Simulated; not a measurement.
## BaMn2Bi2: which magnetic order is lowest

Aim: find out whether BaMn2Bi2 carries moments, and which collinear order costs least.

Program: an electronic-structure code. Level of theory: PBEsol; plane-wave spin-polarised DFT, collinear, default PAW files, self-consistent single point. Results are calculated unless marked as measured.

## (1) The starting structure

It takes space group I4/mmm (No. 139, tetragonal). The conventional cell has a = 4.493 Å, b = 4.493 Å, c = 14.556 Å, α = 90.00°, β = 90.00°, γ = 90.00°. Nearest to Ba lie 8 Bi at 3.72 Å. Nearest to Mn lie 4 Bi at 2.82 Å. Nearest to Bi lie 4 Mn at 2.82 Å and 4 Ba at 3.72 Å. Farther neighbours are not listed.

## (2) Start 1: ferro ++

The density is converged from the given moments; the state reached depends on that start.

All moments start parallel, the simplest order.

The input, input.yaml:

```yaml
crystal:
  lattice:
    - [-2.2462852742, 2.2462852742, 7.2781801451]
    - [2.2462852742, -2.2462852742, 7.2781801451]
    - [2.2462852742, 2.2462852742, -7.2781801451]
  atoms:
    - { symbol: Ba, position: [0.0, 0.0, 0.0] }
    - { symbol: Mn, position: [0.25, 0.75, 0.5], spin: 3.5 }
    - { symbol: Mn, position: [0.75, 0.25, 0.5], spin: 3.5 }
    - { symbol: Bi, position: [0.366788, 0.366788, 0.0] }
    - { symbol: Bi, position: [0.633212, 0.633212, 0.0] }
magnetization:
  spin_polarized: true
kpoints:
  mp_grid: { grid: [12, 12, 12] }
hamiltonian:
  xc: pbesol
scf:
  occupations: { method: fermi_dirac, width: 0.1 }
  lower_state_search: "off"
checkpoint:
  write: ground.run
  compress: false
  write_wavefunctions: false
  write_every: 100000
```

Command:

```
$ dft run input.yaml --threads 4 --pin off --max-ram 8192MiB --backend cpu --events-out ev --progress --plain --runs-dir out
```

Numbers of over 12 decimals in the logs are rounded to 6 here.

What it wrote:

```text
basis.fft_grid_basis auto: the FFT boxes are laid along the combinations [[1, 0, 1], [0, 1, 1], [0, 0, 1]] of the cell's own vectors, 4.493, 4.493 and 7.941 Å long. The dense box has 32×32×54 points. Along the cell's own vectors, as sized, it would have 54×54×54, 2.85 times as many. Of the 16 symmetry operations that the crystal satisfies within crystal.symmetry.tolerance (time reversal apart; of a slab, those that k [...]
Engine: dft, aarch64-unknown-linux-gnu
Pseudopotentials: kind: paw
Pseudopotential: Ba, paw, valence charge 10, recommended cutoff 420 eV (normal), Ba.paw
Pseudopotential: Mn, paw, valence charge 15, recommended cutoff 420 eV (normal), Mn.paw
Pseudopotential: Bi, paw, valence charge 15, recommended cutoff 420 eV (normal), Bi.paw
Functional definition: PBEsol
  exchange = pbesol_x
  correlation = pbesol_c
Crystal: 5 atoms, lattice volume = 146.897 Å³
Basis set: ecut = 420 eV, 2873 PW (Γ), FFT grids on a1+a3, a2+a3, a3
Bands: 47, of which v1, the nominal top of the filled ones, is band 35 counted from 1 (34 counted from 0)
Symmetry: 16 space group operations
Space group: I4/mmm (ITA 139), of the structure as read, at distance tolerance 5.3e-5 Å
Magnetic group: BNS 139.531 (UNI 1191), of the structure as read, at distance tolerance 5.3e-5 Å
k-points: 163 of 1728
Non-local potential: Ba, projectors of the file, l = 0: 3, l = 1: 2, l = 2: 2, l = 3: 2
Non-local potential: Mn, projectors of the file, l = 0: 3, l = 1: 2, l = 2: 3, l = 3: 1
Non-local potential: Bi, projectors of the file, l = 0: 2, l = 1: 2, l = 2: 2, l = 3: 2
PAW form: soft (Blöchl's): semilocal exchange-correlation on the pseudo side does not see the compensation charge
PAW frozen core: Ba, regenerated for the run's functional, and the local potential with it (the file was generated under x = pbe(κ = 0.804, μ = 0.219515), c = pbe(β = 0.066725))
PAW frozen core: Mn, regenerated for the run's functional, and the local potential with it (the file was generated under x = pbe(κ = 0.804, μ = 0.219515), c = pbe(β = 0.066725))
PAW frozen core: Bi, regenerated for the run's functional, and the local potential with it (the file was generated under x = pbe(κ = 0.804, μ = 0.219515), c = pbe(β = 0.066725))
PAW one-centre angular grid: Ba, 194 points (default); XC on 64 Gauss nodes
PAW one-centre angular grid: Mn, 590 points (default); XC on 64 Gauss nodes
PAW one-centre angular grid: Bi, 590 points (default); XC on 64 Gauss nodes
Initial density: superposition of atomic densities (chi_scale 0.1, normalization cell, long waves kept (reshape's long-wave potential 0.02 eV rms))
Starting moments: Σ|m| = 7 μB on 2 of 5 sites
Initial wavefunctions: pseudopotential atomic-orbital guess
Functional: x = pbesol(κ = 0.804, μ = 0.123457), c = pbesol(β = 0.046)
SCF iter   1: F=—  HF=-38086.623884 eV  |F-HF|=—  |Δ(HF+E_count)|=         —  Δρ=5.19e-2 (↑4.79e-2 ↓5.19e-2)  dr2=2.01e1  dr2_m=4.93e-2  M=6.066 μB ∫|m|=6.711 μB  β_m=0.30  ethr=3.10e-3  ⟨swp⟩=11.0  Hψ=76890  notcnv=0  defer=21
preconditioner: auto → Kerker (q_TF=auto, 2.411 Å⁻¹)  [metal: Δε(μ)=0.002 eV  Ē_g=13.250 eV  σ=0.100 eV  W_gap=0.00  n_scr=32 (ndim 8)  ℏωp=22.1 eV  f_vac=0.000  D(μ)=6.13/eV (n_scr^D=50)]
spin=Collinear: Kerker preconditioning applied to the charge; magnetization (m = ρ↑ − ρ↓) channel mixes plain (no charge-response kernel on spin).
SCF iter   2: F=—  HF=-38084.971626 eV  |F-HF|=—  |Δ(HF+E_count)|=    1.65e0  Δρ=3.45e-2 (↑1.37e-2 ↓3.45e-2)  dr2=4.48e0  dr2_m=3.38e-1  M=7.730 μB ∫|m|=8.113 μB  β_m=0.30  ethr=3.10e-3  ⟨swp⟩=3.8  Hψ=35561  notcnv=0  defer=414
Mixer restart at iter 2: flushing history
spin-set hold released at iteration 2 (the charge has settled, or the pull on large starting moments outlasts its swing): the magnetisation degrees of freedom join the quasi-Newton model from the next iteration; the mixer history was flushed
SCF iter   3: F=—  HF=-38084.536638 eV  |F-HF|=—  |Δ(HF+E_count)|=   4.35e-1  Δρ=1.82e-2 (↑1.82e-2 ↓1.19e-2)  dr2=1.08e0  dr2_m=2.05e-1  M=7.544 μB ∫|m|=7.965 μB  β_m=0.35  ethr=3.10e-3  ⟨swp⟩=3.4  Hψ=26294  notcnv=0  defer=136
SCF iter   4: F=—  HF=-38084.399563 eV  |F-HF|=—  |Δ(HF+E_count)|=   1.37e-1  Δρ=1.44e-2 (↑1.13e-2 ↓1.44e-2)  dr2=6.41e-1  dr2_m=1.75e-1  M=7.817 μB ∫|m|=8.214 μB  β_m=0.31  ethr=1.55e-3  ⟨swp⟩=2.8  Hψ=19048  notcnv=0  defer=135
SCF iter   5: F=—  HF=-38084.317979 eV  |F-HF|=—  |Δ(HF+E_count)|=   8.16e-2  Δρ=8.21e-3 (↑5.87e-3 ↓8.21e-3)  dr2=2.25e-1  dr2_m=5.38e-2  M=8.049 μB ∫|m|=8.438 μB  β_m=0.61  ethr=9.15e-4  ⟨swp⟩=3.5  Hψ=23266  notcnv=0  defer=182
SCF iter   6: F=—  HF=-38084.286968 eV  |F-HF|=—  |Δ(HF+E_count)|=   3.10e-2  Δρ=1.28e-3 (↑1.28e-3 ↓1.04e-3)  dr2=2.92e-2  dr2_m=1.40e-4  M=8.256 μB ∫|m|=8.635 μB  β_m=0.64  ethr=3.21e-4  ⟨swp⟩=3.7  Hψ=30359  notcnv=0  defer=193
SCF iter   7: F=—  HF=-38084.284417 eV  |F-HF|=—  |Δ(HF+E_count)|=   2.55e-3  Δρ=6.08e-4 (↑6.08e-4 ↓5.12e-4)  dr2=2.83e-3  dr2_m=2.73e-4  M=8.203 μB ∫|m|=8.586 μB  β_m=0.82  ethr=4.17e-5  ⟨swp⟩=1.7  Hψ=16981  notcnv=0  defer=194
SCF iter   8: F=—  HF=-38084.284130 eV  |F-HF|=—  |Δ(HF+E_count)|=   2.87e-4  Δρ=2.01e-4 (↑2.01e-4 ↓1.18e-4)  dr2=1.41e-4  dr2_m=1.42e-5  M=8.175 μB ∫|m|=8.561 μB  β_m=0.91  ethr=4.04e-6  ⟨swp⟩=2.0  Hψ=19959  notcnv=0  defer=194
SCF iter   9: F=—  HF=-38084.284132 eV  |F-HF|=—  |Δ(HF+E_count)|=   1.82e-6  Δρ=1.04e-4 (↑8.96e-5 ↓1.04e-4)  dr2=5.66e-5  dr2_m=2.54e-7  M=8.175 μB ∫|m|=8.561 μB  β_m=0.96  ethr=2.01e-7  ⟨swp⟩=2.0  Hψ=25786  notcnv=0  defer=194
SCF iter  10: F=—  HF=-38084.284129 eV  |F-HF|=—  |Δ(HF+E_count)|=   3.22e-6  Δρ=4.09e-5 (↑4.09e-5 ↓4.00e-5)  dr2=1.14e-5  dr2_m=7.10e-8  M=8.173 μB ∫|m|=8.558 μB  β_m=0.98  ethr=8.09e-8  ⟨swp⟩=2.1  Hψ=21371  notcnv=0  defer=191
SCF iter  11: F=—  HF=-38084.284128 eV  |F-HF|=—  |Δ(HF+E_count)|=   7.19e-7  Δρ=1.87e-5 (↑1.21e-5 ↓1.87e-5)  dr2=2.20e-6  dr2_m=2.02e-8  M=8.173 μB ∫|m|=8.559 μB  β_m=0.99  ethr=1.63e-8  ⟨swp⟩=1.5  Hψ=15786  notcnv=0  defer=191
SCF iter  12: F=-38084.284128 eV  HF=-38084.284128 eV  |F-HF|=1.32e-8  |Δ(HF+E_count)|=   2.07e-7  Δρ=2.47e-6 (↑1.29e-6 ↓2.47e-6)  dr2=2.24e-8  dr2_m=2.12e-9  M=8.173 μB ∫|m|=8.559 μB  ethr=1.43e-10  ⟨swp⟩=9.9  Hψ=74955  notcnv=0
SCF 1 converged in 12 iterations: F = -38084.284128 eV  dr2 = 2.24e-8
  greatest PAW one-centre occupation: 1.003 electrons in one spin orbital (limit 2), on the Mn atom at site 2 (counted from 0), in its partial waves of l = 1
SCF converged after 12 iterations
Magnetization: 8.1734 μB (39.0867 up, 30.9133 down)
Absolute magnetization: 8.5674 μB (∫|ρ↑−ρ↓|, with the PAW one-centre terms)
Spin contamination: 0.2827 ħ² per cell (⟨S²⟩ above its minimum at these occupations)
Per-site moments (μB) at R_I (Å): [(0.045674, 1.535234), (3.865626, 1.162037), (3.865626, 1.162037), (-0.048099, 1.162037), (-0.048099, 1.162037)]
Free energy (F): -38084.284128 eV
Harris-Foulkes:  -38084.284128 eV  (|F-HF|=1.32e-8)
Internal energy: -38084.130914 eV  (E = F + TS)
E sigma→0 (E₀):  -38084.207521 eV
Entropy (-TS):   -0.153214 eV (-30.643 meV/atom)
Fermi energy:    10.205326 eV
--- Per-component energies (eV) ---
  E_band       = -856.327106
  E_kinetic    = 1377.623028
  E_local      = -9554.915828  (includes V_loc(G=0)·N_el)
  E_nonlocal   = 1682.491096
  E_hartree    = 3785.172355
  E_xc         = -686.206928
  E_vxc        = -705.381981  (∫ρ·V_xc dr)
  E_paw        = -28713.617073  (= ΣΔE_a)
  E_vpaw       = -1226.486418  (= ΣTr[D̂ρ^β])
  E_aug_tail   = -0.000954  (compensation charges beyond the density's cutoff)
  E_ewald      = -5975.346849
  E_core_change = 0.670238  (= ΣΔE_core)
  E_smearing   = -0.153214  (= −TS)
  E_closure    = -0.000000  (closes the sum)
  Σ components = -38084.284128   (vs F -38084.284128, Δ=0.00e0)
```

Wall time 53 s (4 threads of Arm Neoverse V1, shared host); peak memory 1.5 GiB; 3.4 min of CPU time.

In the SCF lines HF is the Harris–Foulkes energy and dr2 the Hartree energy of the density residual, in eV; the loop may stop once dr2 is under the threshold and the program's other checks hold. Hψ counts applications of the Hamiltonian.

Site moment by atom:

```
atom  site moment (μB)
 Ba1              0.05
 Mn2              3.87
 Mn3              3.87
 Bi4             -0.05
 Bi5             -0.05
```

The run ends ferromagnetic, with moments up to 3.87 μB.

## (3) Order 2, typed as antiferro +−

Opposed moments come next; the k mesh has the same density, so that energies compare.

input.yaml: that of step 2 with these lines changed.

```diff
@@ -8,3 +8,3 @@
     - { symbol: Mn, position: [0.25, 0.75, 0.5], spin: 3.5 }
-    - { symbol: Mn, position: [0.75, 0.25, 0.5], spin: 3.5 }
+    - { symbol: Mn, position: [0.75, 0.25, 0.5], spin: -3.5 }
     - { symbol: Bi, position: [0.366788, 0.366788, 0.0] }
```

What it wrote:

```text
[...]
Crystal: 5 atoms, lattice volume = 146.897 Å³
Basis set: ecut = 420 eV, 2873 PW (Γ), FFT grids on a1+a3, a2+a3, a3
Bands: 47, of which v1, the nominal top of the filled ones, is band 35 counted from 1 (34 counted from 0)
Symmetry: 8 space group operations
[...]
k-points: 163 of 1728 (time reversal used)
[...]
Starting moments: Σ|m| = 7 μB on 2 of 5 sites
Starting magnetic order: antiferromagnet; an inversion exchanges its spin sublattices: spin-degenerate at every k-point
[...]
SCF iter   1: F=—  HF=-38086.760323 eV  |F-HF|=—  |Δ(HF+E_count)|=         —  Δρ=4.72e-2 (↑4.72e-2 ↓4.72e-2)  dr2=1.80e1  dr2_m=1.90e-2  M=-0.000 μB ∫|m|=6.855 μB  β_m=0.30  ethr=3.10e-3  ⟨swp⟩=10.8  Hψ=77780  notcnv=0  defer=70
[...]
SCF iter  16: F=-38084.761868 eV  HF=-38084.761868 eV  |F-HF|=4.71e-9  |Δ(HF+E_count)|=   2.97e-7  Δρ=9.49e-7 (↑7.29e-7 ↓9.49e-7)  dr2=5.25e-9  dr2_m=1.50e-10  M=0.000 μB ∫|m|=8.551 μB  ethr=4.16e-11  ⟨swp⟩=2.0  Hψ=47512  notcnv=0
SCF 1 converged in 16 iterations: F = -38084.761868 eV  dr2 = 5.25e-9
[...]
SCF converged after 16 iterations
an eigenvalue changed by more than its tolerance at an iteration that met the thresholds in force, so the SCF went on 2 times, its first undamped step at iteration 14: the last check found none over its tolerance
Magnetization: 0.0000 μB (35.0000 up, 35.0000 down)
Absolute magnetization: 8.5555 μB (∫|ρ↑−ρ↓|, with the PAW one-centre terms)
[...]
Per-site moments (μB) at R_I (Å): [(-3.921607156465854e-7, 1.535234), (3.888598, 1.162037), (-3.888593, 1.162037), (-7.549950326342183e-7, 1.162037), (-7.549950332221907e-7, 1.162037)]
Free energy (F): -38084.761868 eV
[...]
Internal energy: -38084.732795 eV  (E = F + TS)
E sigma→0 (E₀):  -38084.747332 eV
Entropy (-TS):   -0.029072 eV (-5.814 meV/atom)
Fermi energy:    10.259044 eV
[...]
```

The job ended after 2 min (4 threads; peak memory 1.6 GiB).

Site moment by atom:

```
atom  site moment (μB)
 Ba1              0.00
 Mn2              3.89
 Mn3             -3.89
 Bi4              0.00
 Bi5              0.00
```

The run ends antiferromagnetic, with moments up to 3.89 μB, 95.5 meV an atom below the first run in free energy.

## (4) Order 3, typed as antiferro q=(0,0,1/2) +−+−

Wavevectors q are in fractions of the reciprocal vectors of the first cell as typed.

The cell is doubled to 10 atoms to hold this order.

input.yaml, the sections that differ from step 3:

```yaml
crystal:
  lattice:
    - [-2.2462852742, 2.2462852742, 7.2781801451]
    - [2.2462852742, -2.2462852742, 7.2781801451]
    - [4.4925705484, 4.4925705484, -14.5563602902]
  atoms:
    - { symbol: Ba, position: [0.0, 0.0, 0.0] }
    - { symbol: Ba, position: [0.0, 0.0, 0.5] }
    - { symbol: Mn, position: [0.25, 0.75, 0.25], spin: 3.5 }
    - { symbol: Mn, position: [0.25, 0.75, 0.75], spin: -3.5 }
    - { symbol: Mn, position: [0.75, 0.25, 0.25], spin: 3.5 }
    - { symbol: Mn, position: [0.75, 0.25, 0.75], spin: -3.5 }
    - { symbol: Bi, position: [0.366788, 0.366788, 0.0] }
    - { symbol: Bi, position: [0.366788, 0.366788, 0.5] }
    - { symbol: Bi, position: [0.633212, 0.633212, 0.0] }
    - { symbol: Bi, position: [0.633212, 0.633212, 0.5] }
kpoints:
  mp_grid: { grid: [12, 12, 6] }
# magnetization, hamiltonian, scf, checkpoint: as in step 3
```

What it wrote:

```text
[...]
Crystal: 10 atoms, lattice volume = 293.794 Å³
Basis set: ecut = 420 eV, 5719 PW (Γ)
Bands: 93, of which v1, the nominal top of the filled ones, is band 70 counted from 1 (69 counted from 0)
[... 1 set-up line left out ...]
[...]
k-points: 154 of 864
[...]
Starting moments: Σ|m| = 14 μB on 4 of 10 sites
[...]
Free energy (F): -76169.116347 eV
[...]
Internal energy: -76169.008740 eV  (E = F + TS)
E sigma→0 (E₀):  -76169.062543 eV
Entropy (-TS):   -0.107608 eV (-10.761 meV/atom)
Fermi energy:    10.196521 eV
[...]
[key lines of the parts left out:]
SCF converged after 13 iterations
Magnetization: 0.0000 μB (70.0000 up, 70.0000 down)
```

Wall time 1.8 min (4 threads); peak memory 4.3 GiB; 7 min of CPU time.

Site moment by atom:

```
atom  site moment (μB)
 Ba1              0.00
 Ba2              0.00
 Mn3              3.88
 Mn4             -3.88
 Mn5              3.88
 Mn6             -3.88
 Bi7              0.00
 Bi8              0.00
 Bi9              0.00
Bi10              0.00
```

The run ends antiferromagnetic, with moments up to 3.88 μB, 54.8 meV an atom below the first run in free energy.

## (5) Start 4: antiferro q=(0,1/2,0) +−+−

A self-consistent run from these starting moments shows which magnetic state they lead to.

This order needs a doubled cell of 10 atoms.

This run holds the same structure in another cell (b 7.941 → 15.883 Å, c 15.883 → 7.941 Å).

input.yaml, the sections that differ from step 4:

```yaml
crystal:
  lattice:
    - [-2.2462852742, 2.2462852742, 7.2781801451]
    - [4.4925705484, -4.4925705484, 14.5563602902]
    - [2.2462852742, 2.2462852742, -7.2781801451]
  atoms:
    - { symbol: Ba, position: [0.0, 0.0, 0.0] }
    - { symbol: Ba, position: [0.0, 0.5, 0.0] }
    - { symbol: Mn, position: [0.25, 0.375, 0.5], spin: 3.5 }
    - { symbol: Mn, position: [0.25, 0.875, 0.5], spin: -3.5 }
    - { symbol: Mn, position: [0.75, 0.125, 0.5], spin: 3.5 }
    - { symbol: Mn, position: [0.75, 0.625, 0.5], spin: -3.5 }
    - { symbol: Bi, position: [0.366788, 0.183394, 0.0] }
    - { symbol: Bi, position: [0.366788, 0.683394, 0.0] }
    - { symbol: Bi, position: [0.633212, 0.316606, 0.0] }
    - { symbol: Bi, position: [0.633212, 0.816606, 0.0] }
kpoints:
  mp_grid: { grid: [12, 6, 12] }
# magnetization, hamiltonian, scf, checkpoint: as in step 4
```

What it wrote:

```text
[...]
Crystal: 10 atoms, lattice volume = 293.794 Å³
Basis set: ecut = 420 eV, 5729 PW (Γ), FFT grids on a1+a3, a2+2a3, a3
Bands: 93, of which v1, the nominal top of the filled ones, is band 70 counted from 1 (69 counted from 0)
Symmetry: 4 space group operations
[...]
k-points: 242 of 864
[...]
Starting moments: Σ|m| = 14 μB on 4 of 10 sites
[...]
Free energy (F): -76169.047912 eV
[...]
Internal energy: -76168.869796 eV  (E = F + TS)
E sigma→0 (E₀):  -76168.958854 eV
Entropy (-TS):   -0.178116 eV (-17.812 meV/atom)
Fermi energy:    10.227280 eV
[...]
[key lines of the parts left out:]
SCF converged after 13 iterations
Magnetization: 0.0000 μB (70.0000 up, 70.0000 down)
```

Run time: 2.9 min. Hardware: 4 threads; peak memory 6.1 GiB.

The run ends antiferromagnetic, with moments up to 3.87 μB, 48.0 meV an atom below the first run in free energy.

## (6) The states side by side

Lowest of the starts tried; no proof of the ground state. Ranking, by row:

```
               typed order        final state  order kept  energy over the lowest (meV an atom)  energy (meV a magnetic atom)  largest moment (μB)  net moment (μB a cell)  atoms
              antiferro +-  antiferromagnetic         yes                                     0                             0                3.889                       0      5
antiferro q=(0,0,1/2) +-+-  antiferromagnetic         yes                                 40.74                         101.8                3.881                       0     10
antiferro q=(0,1/2,0) +-+-  antiferromagnetic         yes                                 47.58                           119                3.873                       0     10
                  ferro ++      ferromagnetic         yes                                 95.55                         238.9                3.866                   8.173      5
```

## (7) Summary of results

```json
{"lowest state found": "antiferromagnetic (typed antiferro +−)", "largest site moment in that state": "3.89 μB", "net moment a cell in that state": "0 μB", "next state": "antiferromagnetic, 102 meV a magnetic atom higher"}
```

In words: Of the runs that finished, the antiferromagnetic state from the start «antiferro +−» lies lowest, with moments up to 3.89 μB, 102 meV a magnetic atom below the next, another antiferromagnetic state. The moments on Mn change by no more than 1 % between the orders, so they keep their size.

**Limits.** Only free energies at a smearing of 0.1 eV are compared; with states at the Fermi level the differences shift at zero width. Only the starts of this study were tried, which is no proof of the ground state: further patterns and wavevectors are not in the ranking. The cell is a computed entry of a database, at its computed volume; whether it is the phase that this substance takes at low temperature was not checked, so the results belong to this structure alone. The program's own search for lower states was off in the run that this rests on.

[Logs and program files are shortened in this print: banners, set-up blocks, solver, clock and traceback lines can be left out without a mark of their own.]

[Logs are printed without paths, hosts, clocks, repeated set-up lines and the standing remarks that a program may print on its own settings, such as how far it seeks lower states.]

[Hosts, paths, dates, database ids (printed as entryN), source tags and the programs' standing remarks are cut or masked in the printed files.]

[Where a cell is said to come from a database of computed structures, the database is the Materials Project.]
